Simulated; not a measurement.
# MgH2 (P4_2/mnm): V_Mg, q = 0, part 2 of 2

How does the lattice of MgH2 (P4_2/mnm) respond to V_Mg at charge 0, and which states lie at the filling edge? The model is a cell of 72 host atoms with 1 Mg taken out.

Plane-wave PAW DFT, PBEsol; relaxation and single points of a defect supercell.

So far: Starting point; Relaxation, PBEsol.

## Step 2: Relaxation, PBEsol (continued)

Level of this step: plane-wave PAW DFT, PBEsol; relaxation of all atoms of a defect supercell.

Relaxation path:

```tsv
step	energy less that of the first step (eV)	largest force component (eV/Å)
1	0.0000	0.8344
2	-0.3610	0.3755
3	-0.4992	0.1099
4	-0.5337	0.1071
5	-0.5729	0.1086
6	-0.6633	0.1310
7	-0.8195	0.3357
8	-1.2082	0.6196
9	-1.8723	0.6134
10	-1.2996	4.6693
11	-2.0757	0.1737
12	-2.0650	0.5078
13	-2.1155	0.0360
14	-2.1276	0.0314
15	-2.1373	0.0270
16	-2.1393	0.0133
17	-2.1393	0.0133
```

Relaxation steps 10, 12 were tried and not accepted.

The atoms that moved most (Å, from the sites as typed, ahead of the random displacement, the mean shift of all atoms taken out):

```tsv
atom	dx	dy	dz	length
H28	-0.388	-0.897	0.588	1.141
H54	0.388	0.896	-0.586	1.139
H70	0.009	-0.688	0.366	0.779
H15	-0.008	0.686	-0.364	0.777
Mg56	-0.063	0.081	-0.023	0.106
Mg62	0.063	-0.081	0.024	0.105
H3	0.067	-0.060	-0.003	0.090
H65	-0.067	0.060	0.002	0.090
```

The largest force component ends at 0.0133 eV/Å, within the tolerance of 0.02 eV/Å. The energy fell by 2.14 eV, counted from the randomly displaced start.

Neighbours of the ideal centre at the end:

```tsv
atom	distance (Å)
H54	1.560
H28	1.564
H70	1.572
H15	1.573
H34	2.005
H48	2.019
Mg56	2.979
Mg62	2.993
```

Among the atoms that came to bonding distance: H70–H54 0.86 Å (from 2.74); H15–H28 0.86 Å (from 2.74).

## Step 3: Single point

Defect states can disperse in a cell of this size, so the energy is taken again at a 2×2×2 shifted mesh, on the relaxed structure. This run also reports how far each state near the gap is spread, and the spin density at the nuclei.

The sampling is now a 2×2×2 shifted mesh.

Input file q0_M2.point/input.yaml:

```yaml
crystal:
  checkpoint: "../q0_M2.relax.run"
  host: checkpoint
basis:
  ecutwfc: 420
  xc_grid: 2
hamiltonian:
  xc: pbesol
kpoints:
  mp_grid: { grid: [2, 2, 2], shift: [0.5, 0.5, 0.5] }
magnetization:
  spin_polarized: true
  initial_magnetization: 2
  spin_locking: { lock_magnetization: hard }
scf:
  occupations: { method: fermi_dirac, width: 0.01 }
  max_iter: 80
output:
  forces: true
  eigenvalues: true
  charged_corrections:
    epsilon: [4.16, 4.16, 4.21]
    static_epsilon: [11.89, 11.89, 8.5]
    defect_position: [0.5, 0.5, 0.666667]
  eigenstates: { localisation: true }
  populations: true
  efg: {}
  band_densities: [{ bands: [v1, v1] }, { bands: [c1, c1] }]
  write_density: true
  write_potential: true
  volumetric_format: npy
checkpoint:
  read: "../q0_M2.relax.run"
  write: "../q0_M2.point.run"
  compress: false
  write_wavefunctions: false
  write_every: 100000
```

The run is started by

```sh
$ dft run input.yaml --threads 4 --pin off --max-ram 7536MiB --backend cpu --events-out ev --progress --plain --runs-dir out
```

Numbers of over 12 decimals in the logs are rounded to 6 here.

Log:

```text
[...]
crystal.checkpoint: the structure is that of <dir>, a `relax` run, at its step 17: its result, under pbesol at a charge of 0 e; 71 atoms read, 0 with a starting moment; crystal.structure_sha256 for this input is
[...]
Crystal: 71 atoms, lattice volume = 723.489 Å³
Basis set: ecut = 420 eV, 14111 PW (Γ), exchange–correlation on 120×120×128 points (8 copies of the dense FFT grid, shifted against one another)
Bands: 211, of which v1, the nominal top of the filled ones, is band 139 counted from 1 (138 counted from 0)
Symmetry: 1 space group operations
[...]
k-points: 4 of 8 (time reversal used)
[...]
Starting moments: Σ|m| = 2 μB on 71 of 71 sites; this step starts from the density that it was given
[...]
SCF iter   6: F=-44736.536212 eV  HF=-44736.536212 eV  |F-HF|=2.91e-10  |Δ(HF+E_count)|=   8.66e-9  Δρ=1.47e-7 (↑1.47e-7 ↓1.46e-7)  dr2=4.54e-10  dr2_m=4.63e-11  M=2.000 μB ∫|m|=2.058 μB  ethr=1.97e-12  ⟨swp⟩=6.4  Hψ=6956  notcnv=0
SCF 1 converged in 6 iterations: F = -44736.536212 eV  dr2 = 4.54e-10
[...]
SCF converged after 6 iterations
Stability checked in part: among states of this total moment the steps that led to this state did not find it unstable. No probe was made; neither looks for a lower state of another moment (fixed_total_moment; see scf.lower_state_search)
Magnetization: 2.0000 μB (140.0000 up, 138.0000 down)
Absolute magnetization: 2.0574 μB (∫|ρ↑−ρ↓|, with the PAW one-centre terms)
[...]
Per-site moments (μB) at R_I (Å): [(0.00115752, 0.794646), (0.00100086, 0.791638), (0.00637596, 0.794744), [... 68 left out ...]
Free energy (F): -44736.536212 eV
[...]
Internal energy: -44736.536212 eV  (E = F + TS)
E sigma→0 (E₀):  -44736.536212 eV
Fermi energy:    4.472296 (↑ 4.826812, ↓ 3.202885) eV
[...]
--- Forces (eV/Å), atoms counted from 1 ---
  atom   1  Mg    -0.00098262    -0.00000013    -0.00164249
  atom   2  Mg     0.00354357     0.00717393     0.00320285
  [... 12 atoms left out ...]
  atom  15  H     -0.01283252     0.00506716    -0.00249537
  [... 12 atoms left out ...]
  atom  28  H      0.00067981    -0.00458828     0.00752923
  [... 4 atoms left out ...]
  atom  33  H      0.00449142    -0.00290077    -0.00527491
  atom  34  H      0.00405088    -0.00110132     0.00692245
  [... 13 atoms left out ...]
  atom  48  H     -0.00420608     0.00052728    -0.00759231
  [... 4 atoms left out ...]
  atom  53  H     -0.00416534     0.00265654     0.00541880
  atom  54  H     -0.00082948     0.00131177    -0.00620411
  [... 1 atom left out ...]
  atom  56  Mg     0.00626022    -0.00494748    -0.00180881
  [... 5 atoms left out ...]
  atom  62  Mg    -0.00632788     0.00546123     0.00116666
  [... 7 atoms left out ...]
  atom  70  H      0.01296422    -0.00307054    -0.00132638
  [... 1 atom left out ...]
  max |Σ_I F_I| component: 9.95e-8 eV/Å
--- PAW observables at the nuclei: V_zz in 10²¹ V/m², potentials from the cell's mean, atoms counted from 1 ---
  [... 28 lines on atoms farther from the defect left out ...]
  atom  15  H  V_zz =    +1.599487   η = 0.1603   by run symmetry: allowed
            electrostatic potential = -36.442754 V   contact ρ = 2.744771 e/Å³   contact ρ_s (e/Å³): all electrons +0.122911, valence +0.123132
  [... 24 lines on atoms farther from the defect left out ...]
  atom  28  H  V_zz =    +1.562526   η = 0.0690   by run symmetry: allowed
[...]
atom  33  H  V_zz =    -0.543820   η = 0.6422   by run symmetry: allowed
[...]
atom  34  H  V_zz =    +0.762764   η = 0.2783   by run symmetry: allowed
[...]
atom  48  H  V_zz =    +0.762203   η = 0.2787   by run symmetry: allowed
[...]
atom  53  H  V_zz =    -0.543620   η = 0.6427   by run symmetry: allowed
[...]
atom  54  H  V_zz =    +1.564176   η = 0.0692   by run symmetry: allowed
[...]
atom  56  Mg V_zz =    +1.515704   η = 0.9904   by run symmetry: allowed
[...]
atom  62  Mg V_zz =    +1.514959   η = 0.9904   by run symmetry: allowed
[...]
atom  70  H  V_zz =    +1.599429   η = 0.1609   by run symmetry: allowed
[...]
--- Band table (eV; the first three rows and the last of 8) ---
[...]
[... further k-points left out ...]
--- Löwdin populations: 71 sites ---
  site symbol       q [e]    m [muB]
     0     Mg      8.5647     0.0038
     1     Mg      8.5625     0.0033
  [... 12 atoms left out ...]
    14      H      1.1705     0.1584
  [... 12 atoms left out ...]
    27      H      1.1402     0.1825
  [... 4 atoms left out ...]
    32      H      1.6681     0.0080
    33      H      1.6411     0.0063
  [... 13 atoms left out ...]
    47      H      1.6410     0.0063
  [... 4 atoms left out ...]
    52      H      1.6680     0.0080
    53      H      1.1407     0.1827
  [... 1 atom left out ...]
    55     Mg      8.6322     0.0766
  [... 5 atoms left out ...]
    61     Mg      8.6324     0.0769
  [... 7 atoms left out ...]
    69      H      1.1703     0.1585
  [... 1 atom left out ...]
  spilling = 0.008802 (of n_electrons = 278.000000)
--- Band densities, each state counted as filled ---
  window                                       electrons  max residual (eV)  cut levels
  bands: [v1, v1]                    1.000000 + 1.000000             1.9e-4           0
  bands: [c1, c1]                    1.000000 + 1.000000             1.3e-4           0
```

It took 98 s on 4 threads of Arm Neoverse V1, shared host; peak memory 3.1 GiB.

The column dr2 measures how far the density is from self-consistency, as an energy; F and HF (Harris–Foulkes) agree once it is small.

Under PBEsol at a 2×2×2 shifted mesh the largest force component on this structure is 0.02 eV/Å.

From eigenstates.tsv, first k-point; energies on the run's zero. The participation number counts the atoms that a state is spread over, of 71; bands count from 0.

```tsv
spin	band	energy (eV)	occupation	participation	largest share on	share
down	132	1.257	1.00	34.3	H59	0.07
down	133	1.376	1.00	31.4	H17	0.08
down	134	1.391	1.00	30.0	H60	0.07
down	135	1.451	1.00	20.7	H42	0.12
down	136	1.694	1.00	16.8	H48	0.15
down	137	1.815	1.00	23.9	H34	0.12
down	138	4.644	0.00	25.2	H54	0.09
down	139	5.138	0.00	27.9	H28	0.08
down	140	5.586	0.00	65.6	H17	0.02
down	141	6.051	0.00	60.1	Mg13	0.03
down	142	6.205	0.00	61.4	Mg14	0.03
up	134	1.375	1.00	26.1	H60	0.08
up	135	1.435	1.00	20.4	H42	0.12
up	136	1.671	1.00	16.8	H48	0.15
up	137	1.790	1.00	24.7	H34	0.11
up	138	3.813	1.00	21.2	H54	0.10
up	139	4.303	1.00	21.1	H28	0.10
up	140	5.488	0.00	65.1	Mg61	0.03
up	141	5.673	0.00	46.7	Mg13	0.04
up	142	5.966	0.00	53.4	Mg14	0.04
up	143	6.183	0.00	43.0	Mg38	0.05
up	144	6.273	0.00	61.8	Mg2	0.03
```

Under PBEsol at the first k-point of a 2×2×2 shifted mesh, the highest filled state is spin up, spread over 21 of 71 atoms, and the lowest empty one, 0.34 eV above it, is spin down, spread over 25 of 71 atoms.

Löwdin populations of the atoms near the centre, and their excess over far atoms of the same element, which can also hold differences between inequivalent host sites (the log counts sites from 0):

```tsv
atom	distance from the centre (Å)	electrons	excess
H54	1.56	1.141	-0.535
H28	1.56	1.140	-0.536
H70	1.57	1.170	-0.505
H15	1.57	1.171	-0.505
H34	2.01	1.641	-0.035
H48	2.02	1.641	-0.035
Mg56	2.98	8.632	0.065
Mg62	2.99	8.632	0.065
```

The atoms' spheres hold 0.30 of the 2 μB, none over 0.02 μB.

Isotropic hyperfine couplings from the contact spin densities (Fermi contact term with core polarisation, no dipolar part), the largest:

```tsv
atom	isotope	distance from the centre (Å)	contact spin density (e/Å³)	A (MHz)
H54	1H	1.56	0.155	51.2
H28	1H	1.56	0.154	51.1
H15	1H	1.57	0.123	40.7
H70	1H	1.57	0.123	40.7
Mg62	25Mg	2.99	0.677	-13.7
Mg56	25Mg	2.98	0.675	-13.7
Mg25	25Mg	3.54	0.663	-13.4
Mg49	25Mg	3.53	0.661	-13.4
Mg67	25Mg	3.55	0.562	-11.4
Mg7	25Mg	3.55	0.557	-11.3
```

Spin density in the ab plane at fractional z = 0.667, through the centre, with atoms of Mg and H within 0.45 Å of it.

Ten even steps from '0' (-0.003 e/Å³) to '9' (0.075 e/Å³), each cell a mean:
```
0000000000000000000000100
0000000000000000000001110
0000000011000000000012210
0000000011000000000001110
0000000000000011111000000
0000000000000112333200000
0000000000000123565310000
0000000000001124786421000
0001000001111125996421000
0000000001100115985310000
0000000000000001332110000
0000000000000000000000000
0000001111000000000000000
0000112475210000000000000
0000124798311011100000000
0000135787421111100001000
0000125665321000000000000
0000013443211000000000000
0000001222110000000000000
0011000111000000100000000
0112100000000000110000000
0111100000000000100000000
0011100000000000000000000
0000000000000000000000000
```
Columns run along a (9.0 Å), rows up along b (9.0 Å). Atoms in or near the plane, at fractional coordinates: Mg at (0.00, 0.00), H at (0.35, 0.42), H at (0.16, 0.16), Mg at (0.00, 0.50), H at (0.35, 0.85), H at (0.15, 0.65), Mg at (0.50, 0.00), H at (0.85, 0.35), H at (0.65, 0.15), H at (0.84, 0.84), H at (0.65, 0.58).

Electrostatic potential energy in the ab plane at fractional z = 0.667, through the centre, with atoms of Mg and H within 0.45 Å of it. With pseudopotentials it is smooth inside the atoms' cores, unlike the true potential.

Ten even steps from '0' (-45 eV) to '9' (8 eV), each cell a mean:
```
0268999998720048999999850
4689999999864578999999875
8899999966888889999986888
9999999823899999999951699
9999999877999999999976899
9999999999999999999999999
9999899999999999999999999
9984489999999999999999999
8983389999999999999999998
6788899999999998689999987
1378999999999998789999862
0168999999999999999999840
0168999988999999999999850
4689999977999999999999875
8899999988999999999986788
9999999999999999999960599
9999999999999999999987899
9999999999999999999999999
9998899999999999899999999
9995289999999997369999999
8985389999998897259999998
6788899999876788899999987
1478999999741268999999862
0168999998610038999999840
```
Columns run along a (9.0 Å; values clipped at the 3rd and 97th percentile), rows up along b (9.0 Å). Atoms in or near the plane, at fractional coordinates: Mg at (0.00, 0.00), H at (0.35, 0.42), H at (0.16, 0.16), Mg at (0.00, 0.50), H at (0.35, 0.85), H at (0.15, 0.65), Mg at (0.50, 0.00), H at (0.85, 0.35), H at (0.65, 0.15), H at (0.84, 0.84), H at (0.65, 0.58).

Valence density in the ab plane at fractional z = 0.667, through the centre, with atoms of Mg and H within 0.45 Å of it. It is the smooth field of the valence electrons, not physical close to the nuclei.

Ten steps, logarithmic in the rise over the least value, from '_' (0 e/Å³) to '@' (23 e/Å³), each cell a mean:
```
%%**..______________..**%%%%--________________--##
==::____________......::==--..__________........--
______________..----....______________..::::::..__
____________..::----::________________..--==::..__
____________....::::..________________..::--::..__
______________......__________________........____
____....::..______________________________________
____::----::..____________________________________
__..::----::____________________....______________
......::::..__________________..::....__________..
##==....______________________..::..__________::**
@@##::____________..__________......__________==%%
%%**..________......__________________________--##
==::__________..::::..__________________........--
______________......__________________..::--::..__
________________..____________________..--==--..__
______________________________________..::::::..__
________..______________________________......____
____....::....________________..::....____________
____..----::..______________..::----..____________
____..----::..______________..::----..____________
........::..____________........::....__________..
##==..________________==****::....____________::**
@@##::______________..##@@@@==________________==%%
```
Columns run along a (9.0 Å), rows up along b (9.0 Å). Atoms in or near the plane, at fractional coordinates: Mg at (0.00, 0.00), H at (0.35, 0.42), H at (0.16, 0.16), Mg at (0.00, 0.50), H at (0.35, 0.85), H at (0.15, 0.65), Mg at (0.50, 0.00), H at (0.85, 0.35), H at (0.65, 0.15), H at (0.84, 0.84), H at (0.65, 0.58).

From the caveats of place-levels on the PBEsol run of this state at a 2×2×2 shifted mesh, each cut to its opening words:

- charge 0 (2 μB): its displacements don't fall off away from the defect: farther atoms stand 0.025 Å off the host's places

## Step 4: Summary of results

- charge: 0
- total moment: 2.00 μB, locked in the input
- energy over the lowest state of this charge, uncorrected: 2.01 eV
- energy gained in the first finished relaxation of this state as set up: 2.14 eV, from the randomly displaced start
- largest displacement from the ideal sites: 1.14 Å
- atoms nearest to the centre: H 1.56, H 1.56, H 1.57, H 1.57, H 2.01, H 2.02 Å
- highest filled state at the first k-point: spin up, spread over 21 of 71 atoms
- lowest empty state at the first k-point: 0.34 eV above it, spin down, spread over 25 of 71 atoms
- largest contact hyperfine coupling: 51 MHz (1H, H54)

In words: At charge 0 the cell relaxes by 2.14 eV from its start (a figure that depends in part on that start) in its first finished relaxation; after the last one (PBEsol) atoms stand up to 1.14 Å from the ideal sites; at the first k-point the highest filled state is spread over 21 of 71 atoms and the lowest empty one lies 0.34 eV above it. place-levels (PBEsol) holds charge 0 at 0 μB (lowest) and 2 μB (2.01 eV over the lowest), and puts (+1/0) at 0.73 eV and (0/−1) at 4.00 eV (no change of the lowest state) above the valence top, with a gap of 3.47 eV. Another run of this charge, with another spin or start, lies 2.01 eV lower under PBEsol at a 2×2×2 shifted mesh, so this is not the ground state. The energy fell by 2.139 eV from the randomly displaced start; against the sites as typed, H28 ends farthest off, by 1.14 Å, once the mean shift is taken out. Keep in mind: the images are only 9.0 Å apart; PBEsol makes the gap too small and tends to spread out bound carriers.

[Logs are printed without paths, hosts, clocks, repeated set-up lines and the standing remarks that a program may print on its own settings, such as how far it seeks lower states.]

[Hosts, paths, dates, database ids (printed as entryN), source tags and the programs' standing remarks are cut or masked in the printed files.]

[A defect's name tells the site on which it was built; relaxed atoms can leave that site.]

[For some hosts the program warned that the k-mesh of the response run may be too coarse for force constants and the static dielectric constant; such warnings are not shown here.]
